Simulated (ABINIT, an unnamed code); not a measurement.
**KCl (Pm-3m): bands and cutoff in G0W0 with ABINIT**

Wanted: a converged G0W0 gap of KCl (Pm-3m), or an estimate of the limit.

Main program and level: ABINIT 10.8.3; LDA and many-body steps on it, plane waves.

**1. Set-up**

It takes space group Pm-3m (No. 221, cubic). The conventional cell has a = 3.839 Å, b = 3.839 Å, c = 3.839 Å, α = 90.00°, β = 90.00°, γ = 90.00°. Nearest to K lie 8 Cl at 3.32 Å. Nearest to Cl lie 8 K at 3.32 Å. Farther neighbours and most contacts between anions are not listed.

The cell and positions are those that the Materials Project relaxed with its own functionals (PBE, PBE+U or r2SCAN), kept fixed. This is not the form that KCl usually takes at ambient conditions.

**2. Empty states on the mesh, 4×4×4 mesh, 184 bands**

This step: ABINIT 10.8.3; DFT, LDA, plane waves, norm-conserving pseudopotentials.

The sums over transitions need many empty states on a uniform mesh; this step solves for them.

The input, run.abi:

```
acell 3*1.0 Angstrom
rprim 
  3.839196000000 0.000000000000 0.000000000000
  0.000000000000 3.839196000000 0.000000000000
  0.000000000000 0.000000000000 3.839196000000
ntypat 2
znucl 19 17
natom 2
typat 1 2
xred 
  0.000000000000 0.000000000000 0.000000000000
  0.500000000000 0.500000000000 0.500000000000
pp_dirpath "pseudos"
pseudos "K.upf, Cl.upf"
ecut 32
ngkpt 4 4 4
nshiftk 1
shiftk 0 0 0
kptopt 1
chksymbreak 0
irdden 1
istwfk *1
nband 184
prtvol 0
optdriver 6
gwr_task "HDIAGO"
paral_kgb 0
occopt 1
indata_prefix "in"
outdata_prefix "out"
tmpdata_prefix "tmp"
```

Command:

```
OMP_NUM_THREADS=1 mpirun -n 4 abinit run.abi > log
```

Log:

```text
.Version 10.8.3 of ABINIT. v10.8.2 released Aug 2026.

 Symmetries : space group Pm -3 m (#221); Bravais cP (primitive cubic)
[... echo of the input left out ...]
== DATASET  1 ==================================================================
-   mpi_nproc: 4, omp_nthreads: 1 (-1 if OMP is not activated)

--- !DatasetInfo
iteration_state: {dtset: 1, }
dimensions: {natom: 2, nkpt: 10, mband: 184, nsppol: 1, nspinor: 1, nspden: 1, mpw: 3362, }
cutoff_energies: {ecut:  32.0, pawecutdg:  -1.0, }
[...]
Indirect band gap semiconductor
 Fundamental gap:     4.364 (eV)
   VBM:     0.708 (eV) at k: [ 5.0000E-01,  5.0000E-01,  0.0000E+00]
   CBM:     5.072 (eV) at k: [ 0.0000E+00,  0.0000E+00,  0.0000E+00]
 Direct gap:         4.575 (eV) at k: [ 0.0000E+00,  0.0000E+00,  0.0000E+00]

== END DATASET(S) ==============================================================
================================================================================

 -outvars: echo values of variables after computation  --------
           etotal      0.0000000000E+00
            nband         184
             nkpt          10
          spgroup         221
 [... the other variables as echoed above ...]

 Calculation completed.
```

Run time: 80 s. Hardware: 4 MPI ranks of Arm Neoverse V1, shared host; peak memory 2.6 GiB; 5.3 min of CPU time.

Numbers from this step:

```yaml
gap: 4.364 eV
k_of_the_valence_top: 0.5, 0.5, 0
k_of_the_conduction_bottom: 0, 0, 0
least_direct_gap: 4.575 eV
k_points_computed: 10
lowest_point_of_the_top_converged_band_above_the_valence_top: 109.9681 eV
```

On this mesh the gap is 4.364 eV.

The density comes from a self-consistent run that is not shown.

**3. Screening, 4×4×4 mesh, 29 bands, screening to 76.2 eV**

The RPA dielectric matrix is built and inverted for each q.

This step: RPA screening on LDA, plane waves, norm-conserving pseudopotentials.

run.abi: that of step 2 with these lines changed.

```diff
@@ -20,10 +20,11 @@
 chksymbreak 0
-irdden 1
 istwfk *1
-nband 184
-prtvol 0
-optdriver 6
-gwr_task "HDIAGO"
-paral_kgb 0
 occopt 1
+irdwfk 1
+optdriver 3
+nband 29
+ecuteps 2.8
+inclvkb 2
+awtr 1
+symchi 1
 indata_prefix "in"
```

Log:

```text
.Version 10.8.3 of ABINIT. v10.8.2 released Aug 2026.

 Symmetries : space group Pm -3 m (#221); Bravais cP (primitive cubic)
[... echo of the input left out ...]
== DATASET  1 ==================================================================
-   mpi_nproc: 4, omp_nthreads: 1 (-1 if OMP is not activated)

--- !DatasetInfo
iteration_state: {dtset: 1, }
dimensions: {natom: 2, nkpt: 10, mband: 29, nsppol: 1, nspinor: 1, nspden: 1, mpw: 3362, }
cutoff_energies: {ecut:  32.0, pawecutdg:  -1.0, }
electrons: {nelect:   1.60000000E+01, charge:   0.00000000E+00, occopt:   1.00000000E+00, tsmear:   1.00000000E-02, }

 SCREENING: Calculation of the susceptibility and dielectric matrices

 Based on a program developped by R.W. Godby, V. Olevano, G. Onida, and L. Reining.
 Incorporated in ABINIT by V. Olevano, G.-M. Rignanese, and M. Torrent.
.Using double precision arithmetic ; gwpc =  8

[... cell and pseudopotentials left out ...]
--------------------------------------------------------------------------------

 ==== K-mesh for the wavefunctions ====
 Number of points in the irreducible wedge :    10
[... list of points left out ...]
 Together with 48 symmetry operations and time-reversal symmetry
 yields    64 points in the full Brillouin Zone.

 ==== Q-mesh for the screening function ====
 Number of points in the irreducible wedge :    10
[... list of points left out ...]
 Together with 48 symmetry operations and time-reversal symmetry
 yields    64 points in the full Brillouin Zone.

 setmesh: FFT mesh size selected  =    24x   24x   24
          total number of points  =        13824

 vcoul_init : cutoff-mode = AUXILIARY_FUNCTION
 q-points for optical limit:   1
     1)      0.000010    0.000020    0.000030

- screening: taking advantage of time-reversal symmetry
- Maximum band index for partially occupied states nbvw = 8
- Remaining bands to be divided among processors   nbcw = 21
- Number of bands treated by each node ~5

 Number of electrons calculated from density =   16.0000; Expected =   16.0000
 average of density, n =  0.041899
 r_s =    1.7861
 omega_plasma =   19.7450 [eV]

 calculating chi0 at frequencies [eV] :
  1    0.000000E+00    0.000000E+00
  2    0.000000E+00    1.974499E+01

--------------------------------------------------------------------------------
  q-point number  1        q = ( 0.000000, 0.000000, 0.000000) [r.l.u.]
--------------------------------------------------------------------------------
[... chi0 elements left out ...]
 For q-point:  0.000010 0.000020 0.000030
  dielectric constant =   2.5222
  dielectric constant without local fields =   2.9751

  Average fulfillment of the sum rule on Im[epsilon] for q-point    1 :     41.53  [%]
[... wings left out ...]
  q-point number  2        q = ( 0.250000, 0.000000, 0.000000) [r.l.u.]
--------------------------------------------------------------------------------
[... chi0 elements left out ...]
  Average fulfillment of the sum rule on Im[epsilon] for q-point    2 :     65.28  [%]

 [... 8 further q-points ...]
```

The job ended after 5.8 s (4 MPI ranks; peak memory 0.45 GiB).

This step gave:

| Quantity | Value |
| --- | --- |
| ε∞ with local fields, on this mesh, along the program's q direction | 2.522 |
| the same without local fields | 2.975 |
| plasma frequency | 19.75 eV |
| plane waves in the screening matrix | 81 |

Local fields lower ε∞ by 15 %. On a Γ-centred mesh this coarse the value itself is usually too large, while a short band sum pulls it down.

**4. 29 bands, 76.2 eV**

The self-energy is evaluated for the states that the input lists, and the levels follow from it, in one-shot runs by the linearised quasiparticle equation.

This step: G0W0 on LDA, plane waves, norm-conserving pseudopotentials.

run.abi: that of step 3 with these lines changed.

```diff
@@ -23,8 +23,17 @@
 irdwfk 1
-optdriver 3
+optdriver 4
 nband 29
+gwcalctyp 0
+ecutsigx 32
+symsigma 1
+nkptgw 2
+kptgw 
+  0.5000000000 0.5000000000 0.0000000000
+  0.0000000000 0.0000000000 0.0000000000
+bdgw 
+  6 10
+  6 11
 ecuteps 2.8
-inclvkb 2
-awtr 1
-symchi 1
+irdscr 1
+ppmodel 1
 indata_prefix "in"
```

Log:

```text
.Version 10.8.3 of ABINIT. v10.8.2 released Aug 2026.

 Symmetries : space group Pm -3 m (#221); Bravais cP (primitive cubic)
[... echo of the input left out ...]
== DATASET  1 ==================================================================
-   mpi_nproc: 4, omp_nthreads: 1 (-1 if OMP is not activated)

--- !DatasetInfo
iteration_state: {dtset: 1, }
dimensions: {natom: 2, nkpt: 10, mband: 29, nsppol: 1, nspinor: 1, nspden: 1, mpw: 3362, }
cutoff_energies: {ecut:  32.0, pawecutdg:  -1.0, }
electrons: {nelect:   1.60000000E+01, charge:   0.00000000E+00, occopt:   1.00000000E+00, tsmear:   1.00000000E-02, }

 SIGMA: Calculation of the GW corrections

 Based on a program developped by R.W. Godby, V. Olevano, G. Onida, and L. Reining.
 Incorporated in ABINIT by V. Olevano, G.-M. Rignanese, and M. Torrent.
.Using double precision arithmetic ; gwpc =  8

[... cell and pseudopotentials left out ...]
--------------------------------------------------------------------------------

 ==== K-mesh for the wavefunctions ====
 Number of points in the irreducible wedge :    10
[... list of points left out ...]
 Together with 48 symmetry operations and time-reversal symmetry
 yields    64 points in the full Brillouin Zone.

 ==== Q-mesh for screening function ====
 Number of points in the irreducible wedge :    10
[... list of points left out ...]
 Together with 48 symmetry operations and time-reversal symmetry
 yields    64 points in the full Brillouin Zone.

 vcoul_init : cutoff-mode = AUXILIARY_FUNCTION
 q-points for optical limit:   1
     1)      0.000010    0.000020    0.000030
 setmesh: FFT mesh size selected  =    40x   40x   40
          total number of points  =        64000

 Number of electrons calculated from density =   16.0000; Expected =   16.0000
 average of density, n =  0.041899
 r_s =    1.7861
 omega_plasma =   19.7450 [eV]

 === KS Band Gaps ===
  >>>> For spin  1
   Minimum direct gap =   4.5754 [eV], located at k-point      :   0.0000  0.0000  0.0000
   Fundamental gap    =   4.3641 [eV], Top of valence bands at :   0.5000  0.5000  0.0000
                                       Bottom of conduction at :   0.0000  0.0000  0.0000
 SIGMA fundamental parameters:
 PLASMON POLE MODEL  1
 number of plane-waves for SigmaX                 3287
 number of plane-waves for SigmaC and W             81
 number of plane-waves for wavefunctions          3287
 number of bands                                    29
 number of independent spin polarizations            1
 number of spinorial components                      1
 number of k-points in IBZ                          10
 number of q-points in IBZ                          10
 number of symmetry operations                      48
 number of k-points in BZ                           64
 number of q-points in BZ                           64
 number of frequencies for dSigma/dE                 9
 frequency step for dSigma/dE [eV]                0.25
 number of omega for Sigma on real axis              0
 max omega for Sigma on real axis  [eV]           0.00
 zcut for avoiding poles [eV]                     0.10

 EPSILON^-1 parameters (SCR file):
 dimension of the eps^-1 matrix on file             81
 dimension of the eps^-1 matrix used                81
 number of plane-waves for wavefunctions          3287
 number of bands                                    29
 number of q-points in IBZ                          10
 number of frequencies                               2
 number of real frequencies                          1
 number of imag frequencies                          1

 matrix elements of self-energy operator (all in [eV])

 Perturbative Calculation

--- !SelfEnergy_ee
iteration_state: {dtset: 1, }
kpoint     : [   0.500,    0.500,    0.000, ]
spin       : 1
KS_gap     :    5.807
QP_gap     :    9.159
Delta_QP_KS:    3.352
data: !SigmaeeData |
     Band     E0 <VxcDFT>   SigX SigC(E0)      Z dSigC/dE  Sig(E)    E-E0       E
        6  -0.527 -13.141 -17.932   2.865   0.807  -0.240 -14.694  -1.553  -2.080
        7  -0.527 -13.141 -17.932   2.865   0.807  -0.240 -14.694  -1.553  -2.080
        8   0.708 -14.212 -18.713   2.812   0.810  -0.235 -15.580  -1.367  -0.660
        9   6.515  -8.500  -3.630  -2.589   0.870  -0.149  -6.515   1.985   8.500
       10   7.678  -9.675  -4.394  -2.571   0.867  -0.153  -7.324   2.350  10.028

--- !SelfEnergy_ee
iteration_state: {dtset: 1, }
kpoint     : [   0.000,    0.000,    0.000, ]
spin       : 1
KS_gap     :    4.575
QP_gap     :    7.570
Delta_QP_KS:    2.995
data: !SigmaeeData |
     Band     E0 <VxcDFT>   SigX SigC(E0)      Z dSigC/dE  Sig(E)    E-E0       E
        6   0.497 -14.027 -18.565   2.805   0.810  -0.235 -15.430  -1.403  -0.906
        7   0.497 -14.027 -18.565   2.805   0.810  -0.235 -15.430  -1.403  -0.906
        8   0.497 -14.027 -18.565   2.805   0.810  -0.235 -15.430  -1.403  -0.906
        9   5.072  -8.504  -3.956  -2.712   0.868  -0.153  -6.912   1.592   6.664
       10   6.950  -8.940  -3.847  -2.529   0.870  -0.150  -6.711   2.229   9.179
       11   6.950  -8.940  -3.847  -2.529   0.870  -0.150  -6.711   2.229   9.179

== END DATASET(S) ==============================================================
================================================================================

 -outvars: echo values of variables after computation  --------
           etotal      0.0000000000E+00
            nband          29
             nkpt          10
          spgroup         221
 [... the other variables as echoed above ...]

 Calculation completed.
```

The job ended after 3.3 s (4 MPI ranks; peak memory 0.55 GiB; 13 s of CPU time).

This step gave:

| Property | Result |
| --- | --- |
| G0W0 gap on the points computed | 7.324 eV |
| starting gap on the mesh | 4.364 eV |
| k of the valence top | 0.5, 0.5, 0 |
| k of the conduction bottom | 0, 0, 0 |
| Z at the valence top | 0.81 |
| Z at the conduction bottom | 0.868 |
| least direct G0W0 gap on the computed points | 7.570 eV |

The gap on the mesh goes from 4.36 eV to 7.32 eV, a correction of +2.96 eV.

**5. Screening, 4×4×4 mesh, 76 bands, screening to 141.5 eV**

This step: RPA screening on LDA, plane waves, norm-conserving pseudopotentials.

run.abi: that of step 4 with these lines changed.

```diff
@@ -23,17 +23,8 @@
 irdwfk 1
-optdriver 4
-nband 29
-gwcalctyp 0
-ecutsigx 32
-symsigma 1
-nkptgw 2
-kptgw 
-  0.5000000000 0.5000000000 0.0000000000
-  0.0000000000 0.0000000000 0.0000000000
-bdgw 
-  6 10
-  6 11
-ecuteps 2.8
-irdscr 1
-ppmodel 1
+optdriver 3
+nband 76
+ecuteps 5.2
+inclvkb 2
+awtr 1
+symchi 1
 indata_prefix "in"
```

Log:

```text
.Version 10.8.3 of ABINIT. v10.8.2 released Aug 2026.

 Symmetries : space group Pm -3 m (#221); Bravais cP (primitive cubic)
[... echo of the input left out ...]
== DATASET  1 ==================================================================
-   mpi_nproc: 4, omp_nthreads: 1 (-1 if OMP is not activated)

--- !DatasetInfo
iteration_state: {dtset: 1, }
dimensions: {natom: 2, nkpt: 10, mband: 76, nsppol: 1, nspinor: 1, nspden: 1, mpw: 3362, }
cutoff_energies: {ecut:  32.0, pawecutdg:  -1.0, }
electrons: {nelect:   1.60000000E+01, charge:   0.00000000E+00, occopt:   1.00000000E+00, tsmear:   1.00000000E-02, }

 SCREENING: Calculation of the susceptibility and dielectric matrices

 Based on a program developped by R.W. Godby, V. Olevano, G. Onida, and L. Reining.
 Incorporated in ABINIT by V. Olevano, G.-M. Rignanese, and M. Torrent.
.Using double precision arithmetic ; gwpc =  8

[... cell and pseudopotentials left out ...]
--------------------------------------------------------------------------------

 ==== K-mesh for the wavefunctions ====
 Number of points in the irreducible wedge :    10
[... list of points left out ...]
 Together with 48 symmetry operations and time-reversal symmetry
 yields    64 points in the full Brillouin Zone.

 ==== Q-mesh for the screening function ====
 Number of points in the irreducible wedge :    10
[... list of points left out ...]
 Together with 48 symmetry operations and time-reversal symmetry
 yields    64 points in the full Brillouin Zone.

 setmesh: FFT mesh size selected  =    25x   25x   25
          total number of points  =        15625

 vcoul_init : cutoff-mode = AUXILIARY_FUNCTION
 q-points for optical limit:   1
     1)      0.000010    0.000020    0.000030

- screening: taking advantage of time-reversal symmetry
- Maximum band index for partially occupied states nbvw = 8
- Remaining bands to be divided among processors   nbcw = 68
- Number of bands treated by each node ~17

 Number of electrons calculated from density =   16.0000; Expected =   16.0000
 average of density, n =  0.041899
 r_s =    1.7861
 omega_plasma =   19.7450 [eV]

 calculating chi0 at frequencies [eV] :
  1    0.000000E+00    0.000000E+00
  2    0.000000E+00    1.974499E+01

--------------------------------------------------------------------------------
  q-point number  1        q = ( 0.000000, 0.000000, 0.000000) [r.l.u.]
--------------------------------------------------------------------------------
[... chi0 elements left out ...]
 For q-point:  0.000010 0.000020 0.000030
  dielectric constant =   2.5331
  dielectric constant without local fields =   2.9833

  Average fulfillment of the sum rule on Im[epsilon] for q-point    1 :     64.67  [%]
[... wings left out ...]
  q-point number  2        q = ( 0.250000, 0.000000, 0.000000) [r.l.u.]
--------------------------------------------------------------------------------
[... chi0 elements left out ...]
  Average fulfillment of the sum rule on Im[epsilon] for q-point    2 :     75.01  [%]

 [... 8 further q-points ...]
```

Elapsed: 14 s, on 4 MPI ranks; peak memory 0.61 GiB.

Numbers from this step:

```
ε∞ with local fields, on this mesh, along the program's q direction : 2.533
the same without local fields                                       : 2.983
plasma frequency                                                    : 19.75 eV
plane waves in the screening matrix                                 : 203
```

(Continued in part 2 of 2.)

[Paths, hosts, dates, memory and timing lines, banners, echoed tables and standing remarks are left out of the program output.]

[Logs are printed without paths, hosts, clocks, repeated set-up lines and the standing remarks that a program may print on its own settings, such as how far it seeks lower states.]

[Runs of the session that timed out or met a known fault of the program may be left out.]

[Hosts, paths, dates, database ids (printed as entryN), source tags and the programs' standing remarks are cut or masked in the printed files.]

[G0W0 gaps are taken among the corrected bands and points alone; a level outside them can change the order at an edge.]

[Where the unnamed code stands beside ABINIT at settings called matched, ABINIT's density can come from a denser mesh and the files from another edition; pairs whose starting gaps differed by over 0.03 eV were left out, so agreement reads better than it is.]
